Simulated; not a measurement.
# How well the gap of LaVO4 (P2_1/c) can be computed, part 2 of 3

Wanted: the gap of LaVO4 (P2_1/c) by functionals, hybrids and G0W0, carried to the basis limit, with what remains uncertain.

Density functionals, hybrids, G0W0, plane waves, PAW. Known limits of the many-body steps: not at the basis limit; f levels unsure; no spin polarisation; d states lean on the start; no spin-orbit coupling; coarse k mesh.

So far. Step 5 (HSE06): The gap stands +1.21 eV against r2SCAN. Step 6 (PBE0): The gap stands +1.98 eV against r2SCAN.

In doubt: masses and optical values from hybrid runs of this build are listed as unsure (step 11), which bears on the screening that GW takes from such a start.

### Step 7. Dielectric tensor

ε∞ sets how strongly the crystal screens. Perturbation theory gives it with local fields and without a sum over empty bands.

This step: dielectric response by perturbation theory, r2SCAN, plane waves, PAW.

Input file input.yaml:

```yaml
crystal:
  lattice:
    - [6.725, 0.0, 0.0]
    - [0.0, 7.2827, 0.0]
    - [-4.9123006198, 0.0, 6.8121466218]
  atoms:
    - { symbol: La, position: [0.827399, 0.157198, 0.723776] }
    - { symbol: La, position: [0.172601, 0.657198, 0.776224] }
    - { symbol: La, position: [0.172601, 0.842802, 0.276224] }
    - { symbol: La, position: [0.827399, 0.342802, 0.223776] }
    - { symbol: V, position: [0.31429, 0.16481, 0.69917] }
    - { symbol: V, position: [0.68571, 0.66481, 0.80083] }
    - { symbol: V, position: [0.68571, 0.83519, 0.30083] }
    - { symbol: V, position: [0.31429, 0.33519, 0.19917] }
    - { symbol: O, position: [0.8171, 0.4979, 0.7446] }
    - { symbol: O, position: [0.1829, 0.9979, 0.7554] }
    - { symbol: O, position: [0.1829, 0.5021, 0.2554] }
    - { symbol: O, position: [0.8171, 0.0021, 0.2446] }
    - { symbol: O, position: [0.6098, 0.2795, 0.3821] }
    - { symbol: O, position: [0.3902, 0.7795, 0.1179] }
    - { symbol: O, position: [0.3902, 0.7205, 0.6179] }
    - { symbol: O, position: [0.6098, 0.2205, 0.8821] }
    - { symbol: O, position: [0.6587, 0.895, 0.4829] }
    - { symbol: O, position: [0.3413, 0.395, 0.0171] }
    - { symbol: O, position: [0.3413, 0.105, 0.5171] }
    - { symbol: O, position: [0.6587, 0.605, 0.9829] }
    - { symbol: O, position: [0.8898, 0.8436, 0.8857] }
    - { symbol: O, position: [0.1102, 0.3436, 0.6143] }
    - { symbol: O, position: [0.1102, 0.1564, 0.1143] }
    - { symbol: O, position: [0.8898, 0.6564, 0.3857] }
kpoints:
  mp_grid: { grid: [4, 4, 4] }
hamiltonian:
  xc: r2scan
scf:
  occupations: { method: fixed }
dielectric: {}
```

Started as:

```console
$ dft run input.yaml --threads 24 --pin off --max-ram 82944MiB --backend cuda --events-out ev --progress --plain --runs-dir out --devices 1 --max-vram 78GiB
```

Numbers of over 12 decimals in the logs are rounded to 6 here.

Output:

```text
GPUs: using 1 of 1 available (devices: 1).
[...]
Crystal: 24 atoms, lattice volume = 333.633 Å³
Basis set: ecut = 500 eV, 8465 PW (Γ), exchange–correlation on 200×216×256 points (64 copies of the dense FFT grid, shifted against one another)
Bands: 120, of which v1, the nominal top of the filled ones, is band 96 counted from 1 (95 counted from 0)
Symmetry: 4 space group operations
k-points: 36 of 64 (irreducible under 1 space group operation, time reversal used)
[...]
SCF iter   1: F=—  HF=-45861.129076 eV  |F-HF|=—  |Δ(HF+E_count)|=         —  Δρ=2.31e-2  dr2=2.14e0  dr2_τ=1.44e0  ethr=1.77e-3  ⟨swp⟩=4.0  Hψ=13262  notcnv=0  defer=631
[...]
SCF iter   6: F=—  HF=-45861.333624 eV  |F-HF|=—  |Δ(HF+E_count)|=   1.73e-3  Δρ=2.83e-4  dr2=3.41e-4  dr2_τ=1.45e-5  ethr=6.29e-7  ⟨swp⟩=2.0  Hψ=5582  notcnv=0  defer=792
[...]
SCF iter  13: F=—  HF=-45861.334650 eV  |F-HF|=—  |Δ(HF+E_count)|=  8.00e-11  Δρ=4.44e-7  dr2=6.07e-10  dr2_τ=6.78e-11  ethr=1.00e-12  ⟨swp⟩=2.0  Hψ=5517  notcnv=0  defer=577
SCF iter  14: F=—  HF=-45861.334650 eV  |F-HF|=—  |Δ(HF+E_count)|=  8.73e-11  Δρ=2.11e-7  dr2=1.76e-10  dr2_τ=1.13e-11  ethr=1.00e-12  ⟨swp⟩=2.0  Hψ=4868  notcnv=0  defer=577
[...]
SCF 1 converged in 15 iterations: F = -45861.334650 eV  dr2 = 5.09e-12
[...]
SCF converged after 15 iterations
[...]
--- Dielectric response (ions clamped): 3 representative field directions + reference, on 36 of 64 k-points (Σ response iterations 39) ---
  k mesh reduced under 1 symmetry operation, with k and −k counted as one. Each operation leaves every solved perturbation unchanged. A smaller set is not considered because the run solves the response to a homogeneous field
  ε∞ (high-frequency dielectric tensor):
        4.571960     0.000000     0.000701
        0.000000     4.055063     0.000000
        0.000701     0.000000     4.017717
  Born effective charges Z* (e; rows j = field, columns β = displacement):
    site 0:
         4.72634   -0.70182   -0.04056
         0.01153    4.64436    0.08692
        -0.08428    0.31595    4.42596
    site 1:
         4.72634    0.70182   -0.04056
        -0.01153    4.64436   -0.08692
[...]
site 2:
[...]
site 3:
[...]
site 4:
[...]
site 5:
[...]
site 6:
[...]
site 7:
[...]
site 20:
[...]
site 21:
[...]
site 22:
[...]
-0.33302   -0.24224   -1.83834
    site 23:
        -1.93439    1.08540   -0.40402
         1.02090   -2.69370    0.38203
        -0.33302    0.24224   -1.83834
  Z* charge neutrality: 1.996e-4 e pre-enforcement
  k-mesh period / interband length: 26.9 Å / 1.18 Å = 22.77 at k = (0.0000, 0.0000, 0.0000), direct gap 4.120 eV — 14 or more, which is no proof of convergence
```

Run time: 33 s. Hardware: 1 × NVIDIA GB200 (shared by 2 runs) with 24 threads of Arm Neoverse V2, shared host; peak memory 8.6 GiB; 8.4 min of CPU time.

One over ε∞ averages 0.24, near the quarter of exact exchange in PBE0.

High-frequency dielectric tensor:

```
4.57 0.00 0.00
0.00 4.06 0.00
0.00 0.00 4.02
```

### Step 8. G0W0, 2×2×2 mesh, 163 empty bands, screening to 36 eV

G0W0 replaces the xc potential by the self-energy, built once from these orbitals. Only a window of levels is corrected, while the sums run over the empty bands that the input names.

This step: G0W0 on r2SCAN, plane waves, PAW.

Edit input.yaml of step 7 so:

```diff
@@ -31,3 +31,3 @@
 kpoints:
-  mp_grid: { grid: [4, 4, 4] }
+  mp_grid: { grid: [2, 2, 2] }
 hamiltonian:
@@ -36,2 +36,7 @@
   occupations: { method: fixed }
-dielectric: {}
+gw:
+  n_empty_bands: 163
+  ecut_chi: 36
+  qp_bands: [v4, c4]
+  qp_kpoints: band_edges
+  screening: { model: contour_deformation }
```

Output:

```text
GPUs: using 1 of 1 available (devices: 1).
[...]
Crystal: 24 atoms, lattice volume = 333.633 Å³
Basis set: ecut = 500 eV, 8465 PW (Γ), exchange–correlation on 200×216×256 points (64 copies of the dense FFT grid, shifted against one another)
Bands: 120, of which v1, the nominal top of the filled ones, is band 96 counted from 1 (95 counted from 0)
Symmetry: 4 space group operations
[...]
k-points: 8
[...]
7    95      6.7680   -25.5260     4.6085   -20.9333  0.7611     6.7838     6.7838  root
     7    96      6.7680   -25.5260     4.6085   -20.9333  0.7611     6.7838     6.7838  root
     7    97     10.9948   -16.3181    -5.2038   -24.0528  0.7567    13.6383    13.5257  root ?
     7    98     10.9948   -16.3181    -5.2038   -24.0528  0.7567    13.6383    13.5257  root ?
     7    99     11.0534   -16.3378    -5.1763   -24.0360  0.7575    13.6862    13.5753  root ?
     7   100     11.0534   -16.3378    -5.1763   -24.0360  0.7575    13.6862    13.5753  root ?
[key lines of the parts left out:]
SCF converged after 11 iterations
```

The job ended after 6.2 s (1 × NVIDIA GB200 (shared by 2 runs) with 24 threads; peak memory 2.3 GiB; 20 s of CPU time).

Numbers from this step:

| Quantity | Value |
| --- | --- |
| bands summed | 259 |
| RPA ε∞ on this mesh (eigenvalues) | 3.814, 3.847, 4.339 |
| plane waves in the screening matrix | 167 |
| G0W0 gap on the mesh | 6.362 eV |
| k of the valence top | -0.5, 0, 0 |
| k of the conduction bottom | -0.5, -0.5, 0 |
| starting gap on the mesh | 3.930 eV |
| least direct G0W0 gap on the computed points | 6.476 eV |

The gap on the mesh goes from 3.93 eV to 6.36 eV, a correction of +2.43 eV. The program marks an edge row as in doubt. Between the two edge states, bare exchange in place of the xc potential would open the gap by 12.20 eV, and correlation takes back 9.77 eV.

### Step 9. G0W0, 2×2×2 mesh, 462 empty bands, screening to 72 eV

Another rung: the empty bands reach about as high as the screening cutoff, so the two stay in balance.

Edit input.yaml of step 8 so:

```diff
@@ -37,4 +37,4 @@
 gw:
-  n_empty_bands: 163
-  ecut_chi: 36
+  n_empty_bands: 462
+  ecut_chi: 72
   qp_bands: [v4, c4]
```

Output:

```text
GPUs: using 1 of 1 available (devices: 1).
[...]
Crystal: 24 atoms, lattice volume = 333.633 Å³
Basis set: ecut = 500 eV, 8465 PW (Γ), exchange–correlation on 200×216×256 points (64 copies of the dense FFT grid, shifted against one another)
Bands: 120, of which v1, the nominal top of the filled ones, is band 96 counted from 1 (95 counted from 0)
Symmetry: 4 space group operations
[...]
k-points: 8
[...]
1    98     10.8732   -16.0436    -5.8169   -23.8052  0.7483    12.8786    12.8179  root
     1    99     11.0450   -16.4377    -5.8756   -24.3568  0.7467    13.1581    13.0885  root
[...]
7    97     10.9948   -16.3181    -5.7235   -24.0528  0.7475    13.0724    13.0059  root
     7    98     10.9948   -16.3181    -5.7235   -24.0528  0.7475    13.0724    13.0059  root
     7    99     11.0534   -16.3378    -5.6937   -24.0360  0.7486    13.1229    13.0579  root
     7   100     11.0534   -16.3378    -5.6937   -24.0360  0.7486    13.1229    13.0579  root
[key lines of the parts left out:]
SCF converged after 11 iterations
```

Elapsed: 11 s, on 1 × NVIDIA GB200 (shared by 2 runs) with 24 threads; peak memory 3.2 GiB.

This step gave:

```
bands summed                                 : 558
RPA ε∞ on this mesh (eigenvalues)            : 3.811, 3.841, 4.330
plane waves in the screening matrix          : 453
G0W0 gap on the mesh                         : 5.882 eV
k of the valence top                         : -0.5, 0, 0
k of the conduction bottom                   : -0.5, -0.5, 0
starting gap on the mesh                     : 3.930 eV
least direct G0W0 gap on the computed points : 5.987 eV
```

Against the run with 2×2×2 mesh, 163 empty bands, screening to 36 eV, the gap moves by −0.48 eV.

### Step 10. G0W0, 2×2×2 mesh, 995 empty bands, screening to 120 eV

Edit input.yaml of step 9 so:

```diff
@@ -37,4 +37,4 @@
 gw:
-  n_empty_bands: 462
-  ecut_chi: 72
+  n_empty_bands: 995
+  ecut_chi: 120.0
   qp_bands: [v4, c4]
```

Output:

```text
GPUs: using 1 of 1 available (devices: 1).
[...]
Crystal: 24 atoms, lattice volume = 333.633 Å³
Basis set: ecut = 500 eV, 8465 PW (Γ), exchange–correlation on 200×216×256 points (64 copies of the dense FFT grid, shifted against one another)
Bands: 120, of which v1, the nominal top of the filled ones, is band 96 counted from 1 (95 counted from 0)
Symmetry: 4 space group operations
[...]
k-points: 8
[...]
SCF iter   1: F=—  HF=-45861.124810 eV  |F-HF|=—  |Δ(HF+E_count)|=         —  Δρ=2.32e-2  dr2=2.15e0  dr2_τ=1.44e0  ethr=1.77e-3  ⟨swp⟩=4.0  Hψ=2943  notcnv=0  defer=143
[...]
SCF iter   6: F=—  HF=-45861.328742 eV  |F-HF|=—  |Δ(HF+E_count)|=   3.95e-5  Δρ=3.01e-4  dr2=3.87e-4  dr2_τ=1.53e-5  ethr=6.58e-7  ⟨swp⟩=2.0  Hψ=1232  notcnv=0  defer=176
[...]
SCF iter   9: F=—  HF=-45861.328708 eV  |F-HF|=—  |Δ(HF+E_count)|=   2.32e-7  Δρ=1.66e-5  dr2=1.02e-6  dr2_τ=1.10e-7  ethr=1.51e-9  ⟨swp⟩=2.0  Hψ=1421  notcnv=0  defer=128
[...]
SCF iter  11: F=-45861.328708 eV  HF=-45861.328708 eV  |F-HF|=2.27e-9  |Δ(HF+E_count)|=   1.31e-8  Δρ=1.36e-6  dr2=8.36e-9  dr2_τ=2.81e-10  ethr=5.21e-11  ⟨swp⟩=19.0  Hψ=4609  notcnv=0
SCF 1 converged in 11 iterations: F = -45861.328708 eV  dr2 = 8.36e-9
[...]
SCF converged after 11 iterations
[...]
0   100     11.0579   -16.6198    -6.1622   -24.5159  0.7388    12.8411    12.7918  root
     1    93      6.5009   -25.4984     4.3002   -20.9561  0.7462     6.2579     6.2588  root
     1    94      6.5009   -25.4984     4.3002   -20.9561  0.7462     6.2579     6.2588  root
     1    95      6.7356   -25.4390     4.3077   -20.8789  0.7455     6.4823     6.4832  root
     1    96      6.7356   -25.4390     4.3077   -20.8789  0.7455     6.4823     6.4832  root
     1    97     10.8732   -16.0436    -6.1486   -23.8052  0.7432    12.5264    12.4861  root
     1    98     10.8732   -16.0436    -6.1486   -23.8052  0.7432    12.5264    12.4861  root
     1    99     11.0450   -16.4377    -6.2141   -24.3568  0.7418    12.7964    12.7501  root
     1   100     11.0450   -16.4377    -6.2141   -24.3568  0.7418    12.7964    12.7501  root
     2    93      6.6163   -25.4487     4.3149   -20.8859  0.7459     6.3677     6.3685  root
     2    94      6.6163   -25.4487     4.3149   -20.8859  0.7459     6.3677     6.3685  root
     2    95      6.8061   -25.5049     4.3150   -20.9466  0.7459     6.5620     6.5628  root
     2    96      6.8061   -25.5049     4.3150   -20.9466  0.7459     6.5620     6.5628  root
     2    97     10.9607   -16.1090    -6.0385   -23.7905  0.7440    12.6454    12.6037  root
     2    98     10.9607   -16.1090    -6.0385   -23.7905  0.7440    12.6454    12.6037  root
     2    99     10.9999   -16.1464    -6.1613   -23.9436  0.7442    12.6771    12.6358  root
     2   100     10.9999   -16.1464    -6.1613   -23.9436  0.7442    12.6771    12.6358  root
     3    93      6.5390   -25.4677     4.3178   -20.8934  0.7461     6.2815     6.2825  root
     3    94      6.5390   -25.4677     4.3178   -20.8934  0.7461     6.2815     6.2825  root
     3    95      6.8056   -25.5073     4.3325   -20.9244  0.7451     6.5544     6.5552  root
     3    96      6.8056   -25.5073     4.3325   -20.9244  0.7451     6.5544     6.5552  root
     3    97     10.9446   -15.9963    -6.0416   -23.6398  0.7434    12.5862    12.5465  root
     3    98     10.9446   -15.9963    -6.0416   -23.6398  0.7434    12.5862    12.5465  root
     3    99     10.9685   -16.1574    -6.1638   -23.9711  0.7440    12.6607    12.6184  root
[...]
7    93      6.5512   -25.3137     4.2216   -20.8368  0.7464     6.2949     6.2958  root
     7    94      6.5512   -25.3137     4.2216   -20.8368  0.7464     6.2949     6.2958  root
     7    95      6.7680   -25.5260     4.3369   -20.9333  0.7463     6.5113     6.5122  root
     7    96      6.7680   -25.5260     4.3369   -20.9333  0.7463     6.5113     6.5122  root
     7    97     10.9948   -16.3181    -6.0541   -24.0528  0.7423    12.7200    12.6753  root
     7    98     10.9948   -16.3181    -6.0541   -24.0528  0.7423    12.7200    12.6753  root
     7    99     11.0534   -16.3378    -6.0260   -24.0360  0.7437    12.7690    12.7256  root
     7   100     11.0534   -16.3378    -6.0260   -24.0360  0.7437    12.7690    12.7256  root
```

Run time: 22 s. Hardware: 1 × NVIDIA GB200 (shared by 2 runs) with 24 threads; peak memory 5.2 GiB; 75 s of CPU time.

This step gave:

```yaml
bands_summed: 1091
rpa_eps_infinity_on_this_mesh_eigenvalues: 3.791, 3.822, 4.307
plane_waves_in_the_screening_matrix: 987
q_points_in_the_mesh: 8
g0w0_gap_on_the_mesh: 5.775 eV
k_of_the_valence_top: -0.5, 0, 0
k_of_the_conduction_bottom: -0.5, -0.5, 0
starting_gap_on_the_mesh: 3.930 eV
z_at_the_valence_top: 0.7470
z_at_the_conduction_bottom: 0.7460
least_direct_g0w0_gap_on_the_computed_points: 5.873 eV
```

Against the run with 2×2×2 mesh, 462 empty bands, screening to 72 eV, the gap moves by −0.11 eV.

Limits: finite bands, cutoff and mesh; f levels unsure; no spin polarisation; d states lean on the start; no spin-orbit coupling; coarse k mesh. v1 is the top filled band, c1 the lowest empty one. Levels before and after the correction, in eV, zero at the valence-band top of each column:

```csv
,conduction bottom,valence top
Kohn-Sham,3.93,0.00
G0W0,5.78,0.00
```

```csv
,level,occupation,energy (eV)
Kohn-Sham,(-0.5 0 0) v3,2,-0.354
Kohn-Sham,(-0.5 0 0) v2,2,-0.283
Kohn-Sham,(-0.5 0 0) v1,2,0.000
Kohn-Sham,(-0.5 0 0) c1,0,4.011
Kohn-Sham,(-0.5 0 0) c2,0,4.043
Kohn-Sham,(-0.5 0 0) c3,0,4.127
Kohn-Sham,(-0.5 -0.5 0) v3,2,-0.282
Kohn-Sham,(-0.5 -0.5 0) v2-v1,2,-0.208
Kohn-Sham,(-0.5 -0.5 0) c1-c2,0,3.930
Kohn-Sham,(-0.5 -0.5 0) c3,0,4.111
G0W0,(-0.5 0 0) v3,2,-0.386
G0W0,(-0.5 0 0) v2,2,-0.340
G0W0,(-0.5 0 0) v1,2,0.000
G0W0,(-0.5 0 0) c1,0,5.873
G0W0,(-0.5 0 0) c2,0,5.922
G0W0,(-0.5 0 0) c3,0,6.087
G0W0,(-0.5 -0.5 0) v3,2,-0.298
G0W0,(-0.5 -0.5 0) v2-v1,2,-0.251
G0W0,(-0.5 -0.5 0) c1-c2,0,5.775
G0W0,(-0.5 -0.5 0) c3,0,5.982
```

How the two edges are built up, in eV (the quasiparticle level is the starting level plus Σx plus Σc less Vxc):

```csv
run,edge,start,Σx,Σc,Vxc,Z,QP
259 bands,valence top,6.92,-25.69,4.56,-21.18,0.76,6.98
259 bands,conduction bottom,10.85,-15.92,-5.21,-23.61,0.76,13.34
558 bands,valence top,6.92,-25.69,4.51,-21.18,0.75,6.92
558 bands,conduction bottom,10.85,-15.92,-5.74,-23.61,0.75,12.80
1091 bands,valence top,6.92,-25.69,4.29,-21.18,0.75,6.70
1091 bands,conduction bottom,10.85,-15.92,-6.07,-23.61,0.75,12.47
```

### Step 11. G0W0@HSE06, 2×2×2 mesh, 462 empty bands, screening to 72 eV

The same correction from a different start measures what one shot leaves open. Bands and cutoff differ from the step before, so it is read against an earlier run that matches them.

This step: G0W0 on HSE06, plane waves, PAW.

Edit input.yaml of step 10 so:

```diff
@@ -33,3 +33,3 @@
 hamiltonian:
-  xc: r2scan
+  xc: hse06
 scf:
@@ -37,4 +37,4 @@
 gw:
-  n_empty_bands: 995
-  ecut_chi: 120.0
+  n_empty_bands: 462
+  ecut_chi: 72
   qp_bands: [v4, c4]
```

Output:

```text
GPUs: using 1 of 1 available (devices: 1).
[...]
Crystal: 24 atoms, lattice volume = 333.633 Å³
Basis set: ecut = 420 eV, 6513 PW (Γ)
Bands: 120, of which v1, the nominal top of the filled ones, is band 96 counted from 1 (95 counted from 0)
Symmetry: 4 space group operations
[...]
k-points: 8
[...]
1    97     11.4269   -15.4624    -5.3925   -22.2704  0.7779    12.8642    12.8424  root
     1    98     11.4269   -15.4624    -5.3925   -22.2704  0.7779    12.8642    12.8424  root
     1    99     11.6324   -15.8701    -5.4173   -22.7642  0.7755    13.1334    13.1091  root
[...]
7    97     11.5669   -15.6686    -5.2682   -22.3866  0.7773    13.0395    13.0166  root
     7    98     11.5669   -15.6686    -5.2682   -22.3866  0.7773    13.0395    13.0166  root
     7    99     11.6187   -15.7526    -5.2620   -22.4793  0.7781    13.1065    13.0833  root
     7   100     11.6187   -15.7526    -5.2620   -22.4793  0.7781    13.1065    13.0833  root
```

Run time: 47 s. Hardware: 1 × NVIDIA GB200 (shared by 2 runs) with 24 threads; peak memory 2.9 GiB; 3.2 min of CPU time.

This step gave:

* bands summed: 558
* RPA ε∞ on this mesh (eigenvalues): 3.385, 3.401, 3.795
* plane waves in the screening matrix: 453
* G0W0 gap on the mesh: 6.196 eV
* k of the valence top: -0.5, 0, 0
* k of the conduction bottom: -0.5, -0.5, 0
* starting gap on the mesh: 5.144 eV
* least direct G0W0 gap on the computed points: 6.324 eV

Against the run with 2×2×2 mesh, 462 empty bands, screening to 72 eV on r2SCAN, the gap moves by +0.31 eV, while the start moved by +1.21 eV.

### Step 12. G0W0@r2SCAN, 2×2×2 mesh, 462 empty bands, screening to 72 eV, plasmon pole

A plasmon pole stands in for the full frequency dependence of the screening; this run shows what that costs in accuracy.

This step: G0W0 on r2SCAN, plane waves, PAW.

Edit input.yaml of step 11 so:

```diff
@@ -33,3 +33,3 @@
 hamiltonian:
-  xc: hse06
+  xc: r2scan
 scf:
@@ -41,2 +41,2 @@
   qp_kpoints: band_edges
-  screening: { model: contour_deformation }
+  screening: { model: godby_needs }
```

Output:

```text
GPUs: using 1 of 1 available (devices: 1).
[...]
Crystal: 24 atoms, lattice volume = 333.633 Å³
Basis set: ecut = 500 eV, 8465 PW (Γ), exchange–correlation on 200×216×256 points (64 copies of the dense FFT grid, shifted against one another)
Bands: 120, of which v1, the nominal top of the filled ones, is band 96 counted from 1 (95 counted from 0)
Symmetry: 4 space group operations
[...]
k-points: 8
[...]
1    98     10.8732   -16.0436    -5.6825   -23.8052  0.7828    12.9701    12.9523  root
     1    99     11.0450   -16.4377    -5.7157   -24.3568  0.7836    13.2664    13.2484  root
[...]
7    97     10.9948   -16.3181    -5.5719   -24.0528  0.7828    13.1738    13.1576  root
     7    98     10.9948   -16.3181    -5.5719   -24.0528  0.7828    13.1738    13.1576  root
     7    99     11.0534   -16.3378    -5.5478   -24.0360  0.7837    13.2232    13.2038  root
     7   100     11.0534   -16.3378    -5.5478   -24.0360  0.7837    13.2232    13.2038  root
[key lines of the parts left out:]
SCF converged after 11 iterations
```

Run time: 10 s. Hardware: 1 × NVIDIA GB200 (shared by 2 runs) with 24 threads; peak memory 3.5 GiB; 68 s of CPU time.

This step gave:

```
bands summed                                 : 558
plasmon-pole fit frequency                   : 28.17 eV
RPA ε∞ on this mesh (eigenvalues)            : 3.811, 3.841, 4.330
plane waves in the screening matrix          : 453
G0W0 gap on the mesh                         : 5.976 eV
k of the valence top                         : -0.5, 0, 0
k of the conduction bottom                   : -0.5, -0.5, 0
starting gap on the mesh                     : 3.930 eV
least direct G0W0 gap on the computed points : 6.098 eV
```

Against the run with 2×2×2 mesh, 462 empty bands, screening to 72 eV, the gap moves by +0.09 eV.

(Part 2 of 3 ends here.)

[Paths, hosts, dates, memory and timing lines, banners, echoed tables and standing remarks are left out of the program output.]

[Logs are printed without paths, hosts, clocks, repeated set-up lines and the standing remarks that a program may print on its own settings, such as how far it seeks lower states.]

[Runs of the session that timed out or met a known fault of the program may be left out.]

[Cells called generated may have been cut or substituted from an entry of the Crystallography Open Database or the Materials Project.]

[Hosts, paths, dates, database ids (printed as entryN), source tags and the programs' standing remarks are cut or masked in the printed files.]
